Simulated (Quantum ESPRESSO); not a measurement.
# C (Diamond): the gap against the share of exact exchange, part 2 of 3

Aim: the gap of C (Diamond) for a series of mixing parameters, and the slope.

Quantum ESPRESSO 7.5; DFT PBE, scalar-relativistic, plane waves, PseudoDojo norm-conserving pseudopotentials, table sr-pbe-0.4.1-standard (the session's first sound run).

So far, gap on the ground-state mesh (eV): step 2 (ground state) 4.21.

## Step 3: Hybrid run, α = 0.01

A share α of the semilocal exchange (in the screened form, of its short-range part) is replaced by exact exchange; cell, mesh and files are the same in all hybrid runs, which are listed by α.

This step: DFT PBE0-type hybrid, scalar-relativistic, plane waves, PseudoDojo norm-conserving pseudopotentials, table sr-pbe-0.4.1-standard (Quantum ESPRESSO 7.5).

Input file scf.in:

```
 &control
    calculation='scf',
    prefix='x',
    outdir='./tmp',
    pseudo_dir='./pseudo',
    tprnfor=.false.,
    tstress=.false.,
 /
 &system
    ibrav=0,
    nat=2,
    ntyp=1,
    ecutwfc=82.0,
    input_dft='pbe0',
    occupations='fixed',
    nbnd=6,
    nqx1=6,
    nqx2=6,
    nqx3=6,
    ecutfock=123,
    exx_fraction=0.01,
 /
 &electrons
    conv_thr=1.0d-08,
    mixing_beta=0.7,
    electron_maxstep=100,
 /
ATOMIC_SPECIES
 C      12.0110  C.upf
CELL_PARAMETERS angstrom
     0.000000000    1.783370000    1.783370000
     1.783370000    0.000000000    1.783370000
     1.783370000    1.783370000    0.000000000
ATOMIC_POSITIONS crystal
 C      0.500000000   0.500000000   0.500000000
 C      0.750000000   0.750000000   0.750000000
K_POINTS automatic
 6 6 6 0 0 0
```

The run is started by

```
OMP_NUM_THREADS=1 mpirun -n 4 pw.x -nk 4 -in scf.in > scf.out
```

The log of the run:

```text
[banner, memory and clock lines left out]
Program PWSCF v.7.5

     IMPORTANT: XC functional enforced from input :
     Exchange-correlation= PBE0
                           (   6   4   8   4   0   0   0)
     EXX-fraction              =        0.25
     Any further DFT definition will be discarded
     Please, verify this is what you really want

     EXX fraction changed:   0.01
     Message from routine setup :
     BEWARE: nonlinear core correction is not consistent with hybrid XC
     Message from routine setup:
     using ibrav=0 with symmetry is DISCOURAGED, use correct ibrav instead

     EXX: q-point mesh:     6    6    6
     EXX: setup a grid of 216 q-points centered on each k-point
     (set verbosity='high' to see the list)

     G-vector sticks info

     bravais-lattice index     =            0
     lattice parameter (alat)  =       4.7660  a.u.
     unit-cell volume          =      76.5510 (a.u.)^3
     number of atoms/cell      =            2
     number of atomic types    =            1
     number of electrons       =         8.00
     number of Kohn-Sham states=            6
     kinetic-energy cutoff     =      82.0000  Ry
     charge density cutoff     =     328.0000  Ry
     cutoff for Fock operator  =     123.0000  Ry
     scf convergence threshold =      1.0E-08
     mixing beta               =       0.7000
     number of iterations used =            8  plain     mixing
     Exchange-correlation= PBE0
                           (   6   4   8   4   0   0   0)
     EXX-fraction              =        0.01

     celldm(1)=   4.766014  celldm(2)=   0.000000  celldm(3)=   0.000000
     celldm(4)=   0.000000  celldm(5)=   0.000000  celldm(6)=   0.000000

     crystal axes: (cart. coord. in units of alat)
               a(1) = (   0.000000   0.707107   0.707107 )
               a(2) = (   0.707107   0.000000   0.707107 )
               a(3) = (   0.707107   0.707107   0.000000 )

     reciprocal axes: (cart. coord. in units 2 pi/alat)
               b(1) = ( -0.707107  0.707107  0.707107 )
               b(2) = (  0.707107 -0.707107  0.707107 )
               b(3) = (  0.707107  0.707107 -0.707107 )

     PseudoPot. # 1 for C  read from file:
     ./pseudo/C.upf
     Pseudo is Norm-conserving + core correction, Zval =  4.0
     Using radial grid of 1248 points,  4 beta functions with:
                l(1) =   0
                l(2) =   0
                l(3) =   1
                l(4) =   1

     atomic species   valence    mass     pseudopotential
     C                 4.00    12.01100     C ( 1.00)

     48 Sym. Ops., with inversion, found (24 have fractional translation)

   Cartesian axes

     site n.     atom                  positions (alat units)
         1        C      tau(   1) = (   0.7071068   0.7071068   0.7071068  )
         2        C      tau(   2) = (   1.0606602   1.0606602   1.0606602  )

     number of k points=    16
                       cart. coord. in units 2pi/alat
        k(    1) = (   0.0000000   0.0000000   0.0000000), wk =   0.0092593
        k(    2) = (   0.1178511   0.1178511  -0.1178511), wk =   0.0740741
        k(    3) = (   0.2357023   0.2357023  -0.2357023), wk =   0.0740741
        k(    4) = (  -0.3535534  -0.3535534   0.3535534), wk =   0.0370370
        k(    5) = (   0.2357023   0.0000000  -0.0000000), wk =   0.0555556
        k(    6) = (   0.3535534   0.1178511  -0.1178511), wk =   0.2222222
        k(    7) = (  -0.2357023  -0.4714045   0.4714045), wk =   0.2222222
        k(    8) = (  -0.1178511  -0.3535534   0.3535534), wk =   0.2222222
        k(    9) = (   0.0000000  -0.2357023   0.2357023), wk =   0.1111111
        k(   10) = (   0.4714045   0.0000000  -0.0000000), wk =   0.0555556
        k(   11) = (  -0.1178511  -0.5892557   0.5892557), wk =   0.2222222
        k(   12) = (  -0.0000000  -0.4714045   0.4714045), wk =   0.1111111
        k(   13) = (  -0.7071068   0.0000000   0.0000000), wk =   0.0277778
        k(   14) = (  -0.2357023  -0.4714045   0.7071068), wk =   0.2222222
        k(   15) = (  -0.1178511  -0.3535534   0.5892557), wk =   0.2222222
        k(   16) = (  -0.7071068   0.2357023   0.0000000), wk =   0.1111111

     Dense  grid:     7727 G-vectors     FFT dimensions: (  32,  32,  32)

     EXX: ACE will be initialized later

     Initial potential from superposition of free atoms

     starting charge       7.9999, renormalised to       8.0000
     Starting wfcs are    8 randomized atomic wfcs

     per-process dynamical memory:    10.7 Mb

     Self-consistent Calculation

     iteration #  1     ecut=    82.00 Ry     beta= 0.70
     Davidson diagonalization with overlap
     ethr =  1.00E-02,  avg # of iterations =  2.8

     total energy              =     -24.06785927 Ry
     estimated scf accuracy    <       0.11066157 Ry

     iteration #  2     ecut=    82.00 Ry     beta= 0.70
     Davidson diagonalization with overlap
     ethr =  1.38E-03,  avg # of iterations =  1.3

     total energy              =     -24.07413277 Ry
     estimated scf accuracy    <       0.00320308 Ry

     iteration #  3     ecut=    82.00 Ry     beta= 0.70
     Davidson diagonalization with overlap
     ethr =  4.00E-05,  avg # of iterations =  4.4

     total energy              =     -24.07504995 Ry
     estimated scf accuracy    <       0.00007645 Ry

     iteration #  4     ecut=    82.00 Ry     beta= 0.70
     Davidson diagonalization with overlap
     ethr =  9.56E-07,  avg # of iterations =  3.5

     total energy              =     -24.07507101 Ry
     estimated scf accuracy    <       0.00000651 Ry

     iteration #  5     ecut=    82.00 Ry     beta= 0.70
     Davidson diagonalization with overlap
     ethr =  8.14E-08,  avg # of iterations =  2.4

     total energy              =     -24.07507239 Ry
     estimated scf accuracy    <       0.00000003 Ry

     iteration #  6     ecut=    82.00 Ry     beta= 0.70
     Davidson diagonalization with overlap
     ethr =  4.09E-10,  avg # of iterations =  4.4

     End of self-consistent calculation

          k = 0.0000 0.0000 0.0000 (   941 PWs)   bands (ev):

    -8.1281  13.3624  13.3624  13.3624  18.9859  18.9859

          k = 0.1179 0.1179-0.1179 (   947 PWs)   bands (ev):

    -7.3617   9.6031  12.3362  12.3362  20.3292  20.3295

          k = 0.2357 0.2357-0.2357 (   956 PWs)   bands (ev):

    -5.1130   3.9821  11.0334  11.0334  21.6858  21.6880

          k =-0.3536-0.3536 0.3536 (   960 PWs)   bands (ev):

    -2.3516  -0.0263  10.5498  10.5498  21.8774  21.8778

          k = 0.2357 0.0000-0.0000 (   950 PWs)   bands (ev):

    -7.1068  10.7852  10.7852  11.1201  18.3306  22.4203

          k = 0.3536 0.1179-0.1179 (   965 PWs)   bands (ev):

    -5.3504   6.1311   9.5172   9.9300  19.4221  24.2473

          k =-0.2357-0.4714 0.4714 (   972 PWs)   bands (ev):

    -2.3750   1.3358   8.3650   9.3832  20.5182  24.1322

          k =-0.1179-0.3536 0.3536 (   961 PWs)   bands (ev):

    -3.4418   2.8133   7.6794  10.3904  21.4801  22.9711

          k = 0.0000-0.2357 0.2357 (   949 PWs)   bands (ev):

    -6.0994   7.6589   8.5476  11.9796  21.0255  22.0324

          k = 0.4714 0.0000-0.0000 (   962 PWs)   bands (ev):

    -4.1085   6.1752   8.0368   8.0368  17.5674  21.1771

          k =-0.1179-0.5893 0.5893 (   966 PWs)   bands (ev):

    -1.5254   3.1302   5.6983   7.7079  18.6892  21.7794

          k =-0.0000-0.4714 0.4714 (   961 PWs)   bands (ev):

    -0.7055   2.4129   3.9752   8.6622  19.7743  26.3119

          k =-0.7071 0.0000 0.0000 (   982 PWs)   bands (ev):

     0.5850   0.5850   7.0453   7.0453  18.1863  18.1863

          k =-0.2357-0.4714 0.7071 (   958 PWs)   bands (ev):

    -3.1725   4.6590   6.0397   8.5478  21.1098  23.4210

          k =-0.1179-0.3536 0.5893 (   960 PWs)   bands (ev):

    -0.5747   1.6336   5.5290   7.4248  22.2130  23.4494

          k =-0.7071 0.2357 0.0000 (   956 PWs)   bands (ev):

     1.1287   1.1287   5.5397   5.5397  21.6418  21.6418

     highest occupied, lowest unoccupied level (ev):    13.3624   17.5674

!    total energy              =     -24.07507245 Ry
     estimated scf accuracy    <          9.2E-10 Ry

     convergence has been achieved in   6 iterations

     Using ACE for calculation of exact exchange

     EXX grid:     1807 G-vectors     FFT dimensions: (  20,  20,  20)
     ACE projected onto     6 (nbndproj) and applied to     6 (nbnd) bands

     EXX: now go back to refine exchange calculation

     per-process dynamical memory:   187.6 Mb

     Self-consistent Calculation

     iteration #  1     ecut=    82.00 Ry     beta= 0.70
     Davidson diagonalization with overlap
     ethr =  4.09E-10,  avg # of iterations =  6.3

     total energy              =     -24.06025082 Ry
     estimated scf accuracy    <       0.00000118 Ry

     iteration #  2     ecut=    82.00 Ry     beta= 0.70
     Davidson diagonalization with overlap
     ethr =  1.47E-08,  avg # of iterations =  1.0

     total energy              =     -24.06025089 Ry
     estimated scf accuracy    <       0.00000004 Ry

     iteration #  3     ecut=    82.00 Ry     beta= 0.70
     Davidson diagonalization with overlap
     ethr =  4.91E-10,  avg # of iterations =  2.0

     End of self-consistent calculation

          k = 0.0000 0.0000 0.0000 (   941 PWs)   bands (ev):

[...]
k = 0.1179 0.1179-0.1179 (   947 PWs)   bands (ev):

[...]
k = 0.2357 0.2357-0.2357 (   956 PWs)   bands (ev):

[...]
k =-0.3536-0.3536 0.3536 (   960 PWs)   bands (ev):

[...]
k = 0.2357 0.0000-0.0000 (   950 PWs)   bands (ev):

[...]
k = 0.3536 0.1179-0.1179 (   965 PWs)   bands (ev):

[...]
k =-0.2357-0.4714 0.4714 (   972 PWs)   bands (ev):

[...]
k =-0.1179-0.3536 0.3536 (   961 PWs)   bands (ev):

[...]
k = 0.0000-0.2357 0.2357 (   949 PWs)   bands (ev):

[...]
k = 0.4714 0.0000-0.0000 (   962 PWs)   bands (ev):

[...]
k =-0.1179-0.5893 0.5893 (   966 PWs)   bands (ev):

[...]
k =-0.0000-0.4714 0.4714 (   961 PWs)   bands (ev):

[...]
k =-0.7071 0.0000 0.0000 (   982 PWs)   bands (ev):

[...]
k =-0.2357-0.4714 0.7071 (   958 PWs)   bands (ev):

[...]
k =-0.1179-0.3536 0.5893 (   960 PWs)   bands (ev):

[...]
k =-0.7071 0.2357 0.0000 (   956 PWs)   bands (ev):

[...]
highest occupied, lowest unoccupied level (ev):    13.3278   17.6059

!    total energy              =     -24.06025090 Ry
     estimated scf accuracy    <          1.1E-09 Ry

     convergence has been achieved in   3 iterations

     Using ACE for calculation of exact exchange
     ACE projected onto     6 (nbndproj) and applied to     6 (nbnd) bands

     total energy              =     -24.06025092 Ry
     Harris-Foulkes estimate   =     -24.06025092 Ry
     est. exchange err (dexx)  =       0.00000002 Ry
     - averaged Fock potential =       0.12808880 Ry
     + Fock energy (ACE)       =      -0.06404583 Ry

     EXX: now go back to refine exchange calculation

     per-process dynamical memory:   187.7 Mb

     Self-consistent Calculation

     iteration #  1     ecut=    82.00 Ry     beta= 0.70
     Davidson diagonalization with overlap
     ethr =  4.91E-10,  avg # of iterations =  1.4

     Threshold (ethr) on eigenvalues was too large:
     Diagonalizing with lowered threshold

     Davidson diagonalization with overlap
     ethr =  2.65E-13,  avg # of iterations =  4.7

     End of self-consistent calculation

          k = 0.0000 0.0000 0.0000 (   941 PWs)   bands (ev):

[...]
k = 0.1179 0.1179-0.1179 (   947 PWs)   bands (ev):

[...]
k = 0.2357 0.2357-0.2357 (   956 PWs)   bands (ev):

[...]
k =-0.3536-0.3536 0.3536 (   960 PWs)   bands (ev):

[...]
k = 0.2357 0.0000-0.0000 (   950 PWs)   bands (ev):

[...]
k = 0.3536 0.1179-0.1179 (   965 PWs)   bands (ev):

[...]
k =-0.2357-0.4714 0.4714 (   972 PWs)   bands (ev):

[...]
k =-0.1179-0.3536 0.3536 (   961 PWs)   bands (ev):

[...]
k = 0.0000-0.2357 0.2357 (   949 PWs)   bands (ev):

    -6.2172   7.5973   8.4938  11.9388  21.0842  22.0900

          k = 0.4714 0.0000-0.0000 (   962 PWs)   bands (ev):

    -4.2194   6.1045   7.9804   7.9804  17.6060  21.2211

          k =-0.1179-0.5893 0.5893 (   966 PWs)   bands (ev):

    -1.6270   3.0469   5.6325   7.6500  18.7296  21.8292

          k =-0.0000-0.4714 0.4714 (   961 PWs)   bands (ev):

    -0.8049   2.3274   3.9025   8.6077  19.8177  26.3916

          k =-0.7071 0.0000 0.0000 (   982 PWs)   bands (ev):

     0.4915   0.4915   6.9848   6.9848  18.2241  18.2241

          k =-0.2357-0.4714 0.7071 (   958 PWs)   bands (ev):

    -3.2801   4.5829   5.9750   8.4928  21.1631  23.4745

          k =-0.1179-0.3536 0.5893 (   960 PWs)   bands (ev):

    -0.6741   1.5477   5.4601   7.3660  22.2650  23.5102

          k =-0.7071 0.2357 0.0000 (   956 PWs)   bands (ev):

     1.0367   1.0367   5.4736   5.4736  21.6922  21.6922

     highest occupied, lowest unoccupied level (ev):    13.3279   17.6060

!    total energy              =     -24.06025092 Ry
     estimated scf accuracy    <          9.8E-12 Ry

     convergence has been achieved in   1 iterations

     Using ACE for calculation of exact exchange
     ACE projected onto     6 (nbndproj) and applied to     6 (nbnd) bands
     BEWARE: negative dexx:  -0.305E-10

!!   total energy              =     -24.06025092 Ry
     Harris-Foulkes estimate   =     -24.06025092 Ry
     est. exchange err (dexx)  =          3.1E-11 Ry
     - averaged Fock potential =       0.12809166 Ry
     + Fock energy (ACE)       =      -0.06404583 Ry

     EXX self-consistency reached

     XML data file, charge density, pseudopotentials, collected wavefunctions
```

Run time: 7.6 s. Hardware: 4 MPI ranks of Intel Xeon 6975P-C (Granite Rapids), shared host; peak memory 0.22 GiB; 29 s of CPU time.

This step gave:

```
free energy                 : -327.3564 eV
energy per atom             : -163.6782 eV
gap on the mesh of this run : 4.278 eV
```

At α = 0.01 the gap is 4.278 eV.

## Step 4: Hybrid run, α = 0.05

The geometry of step 3 again, with the exact exchange changed.

scf.in: that of step 3 with these lines changed.

```diff
@@ -20,3 +20,3 @@
     ecutfock=123,
-    exx_fraction=0.01,
+    exx_fraction=0.05,
  /
```

The log of the run:

```text
[banner, memory and clock lines left out]
Program PWSCF v.7.5

     IMPORTANT: XC functional enforced from input :
     Exchange-correlation= PBE0
                           (   6   4   8   4   0   0   0)
     EXX-fraction              =        0.25
     Any further DFT definition will be discarded
     Please, verify this is what you really want

     EXX fraction changed:   0.05
     Message from routine setup :
     BEWARE: nonlinear core correction is not consistent with hybrid XC
[...]
estimated scf accuracy    <          4.5E-09 Ry

     convergence has been achieved in   1 iterations

     Using ACE for calculation of exact exchange
     ACE projected onto     6 (nbndproj) and applied to     6 (nbnd) bands

!!   total energy              =     -24.00107985 Ry
     Harris-Foulkes estimate   =     -24.00107985 Ry
     est. exchange err (dexx)  =          2.9E-09 Ry
     - averaged Fock potential =       0.64056647 Ry
     + Fock energy (ACE)       =      -0.32028448 Ry

     EXX self-consistency reached

     XML data file, charge density, pseudopotentials, collected wavefunctions
```

It took 7.7 s on 4 MPI ranks; peak memory 0.22 GiB; 30 s of CPU time.

At α = 0.05 the gap is 4.571 eV, +293 meV from α = 0.01.

## Step 5: Hybrid run, α = 0.1

Against step 4, at the same geometry, the exact exchange changes.

scf.in: that of step 4 with these lines changed.

```diff
@@ -20,3 +20,3 @@
     ecutfock=123,
-    exx_fraction=0.05,
+    exx_fraction=0.1,
  /
```

The log of the run:

```text
[banner, memory and clock lines left out]
Program PWSCF v.7.5

     IMPORTANT: XC functional enforced from input :
     Exchange-correlation= PBE0
                           (   6   4   8   4   0   0   0)
     EXX-fraction              =        0.25
     Any further DFT definition will be discarded
     Please, verify this is what you really want

     EXX fraction changed:   0.10
     Message from routine setup :
     BEWARE: nonlinear core correction is not consistent with hybrid XC
[...]
estimated scf accuracy    <          1.9E-10 Ry

     convergence has been achieved in   1 iterations

     Using ACE for calculation of exact exchange
     ACE projected onto     6 (nbndproj) and applied to     6 (nbnd) bands

!!   total energy              =     -23.92737215 Ry
     Harris-Foulkes estimate   =     -23.92737215 Ry
     est. exchange err (dexx)  =          2.2E-09 Ry
     - averaged Fock potential =       1.28141271 Ry
     + Fock energy (ACE)       =      -0.64070757 Ry

     EXX self-consistency reached

     XML data file, charge density, pseudopotentials, collected wavefunctions
```

It took 10 s on 4 MPI ranks; peak memory 0.22 GiB.

At α = 0.1 the gap is 4.939 eV, +368 meV from α = 0.05.

## Step 6: Hybrid run, α = 0.15

Against step 5, at the same geometry, the exact exchange changes.

scf.in: that of step 5 with these lines changed.

```diff
@@ -20,3 +20,3 @@
     ecutfock=123,
-    exx_fraction=0.1,
+    exx_fraction=0.15,
  /
```

The log of the run:

```text
[banner, memory and clock lines left out]
Program PWSCF v.7.5

     IMPORTANT: XC functional enforced from input :
     Exchange-correlation= PBE0
                           (   6   4   8   4   0   0   0)
     EXX-fraction              =        0.25
     Any further DFT definition will be discarded
     Please, verify this is what you really want

     EXX fraction changed:   0.15
     Message from routine setup :
     BEWARE: nonlinear core correction is not consistent with hybrid XC
[...]
estimated scf accuracy    <          9.7E-10 Ry

     convergence has been achieved in   1 iterations

     Using ACE for calculation of exact exchange
     ACE projected onto     6 (nbndproj) and applied to     6 (nbnd) bands

!!   total energy              =     -23.85394478 Ry
     Harris-Foulkes estimate   =     -23.85394478 Ry
     est. exchange err (dexx)  =          8.8E-09 Ry
     - averaged Fock potential =       1.92251941 Ry
     + Fock energy (ACE)       =      -0.96126365 Ry

     EXX self-consistency reached

     XML data file, charge density, pseudopotentials, collected wavefunctions
```

Elapsed: 10 s, on 4 MPI ranks; peak memory 0.22 GiB.

At α = 0.15 the gap is 5.309 eV, +370 meV from α = 0.1.

## Step 7: Hybrid run, α = 0.2

Against step 6, at the same geometry, the exact exchange changes.

scf.in: that of step 6 with these lines changed.

```diff
@@ -20,3 +20,3 @@
     ecutfock=123,
-    exx_fraction=0.15,
+    exx_fraction=0.2,
  /
```

The log of the run:

```text
[banner, memory and clock lines left out]
Program PWSCF v.7.5

     IMPORTANT: XC functional enforced from input :
     Exchange-correlation= PBE0
                           (   6   4   8   4   0   0   0)
     EXX-fraction              =        0.25
     Any further DFT definition will be discarded
     Please, verify this is what you really want

     EXX fraction changed:   0.20
     Message from routine setup :
     BEWARE: nonlinear core correction is not consistent with hybrid XC
[...]
estimated scf accuracy    <          6.2E-11 Ry

     convergence has been achieved in   1 iterations

     Using ACE for calculation of exact exchange
     ACE projected onto     6 (nbndproj) and applied to     6 (nbnd) bands

!!   total energy              =     -23.78079330 Ry
     Harris-Foulkes estimate   =     -23.78079330 Ry
     est. exchange err (dexx)  =          3.0E-09 Ry
     - averaged Fock potential =       2.56390271 Ry
     + Fock energy (ACE)       =      -1.28195287 Ry

     EXX self-consistency reached

     XML data file, charge density, pseudopotentials, collected wavefunctions
```

It took 13 s on 4 MPI ranks; peak memory 0.22 GiB; 49 s of CPU time.

At α = 0.2 the gap is 5.682 eV, +373 meV from α = 0.15.

(Continued in part 3 of 3.)

[Launcher and loader lines and one remark on files are left out of these logs.]

[Logs are printed without paths, hosts, clocks, repeated set-up lines and the standing remarks that a program may print on its own settings, such as how far it seeks lower states.]

[Hosts, paths, dates, database ids (printed as entryN), source tags and the programs' standing remarks are cut or masked in the printed files.]
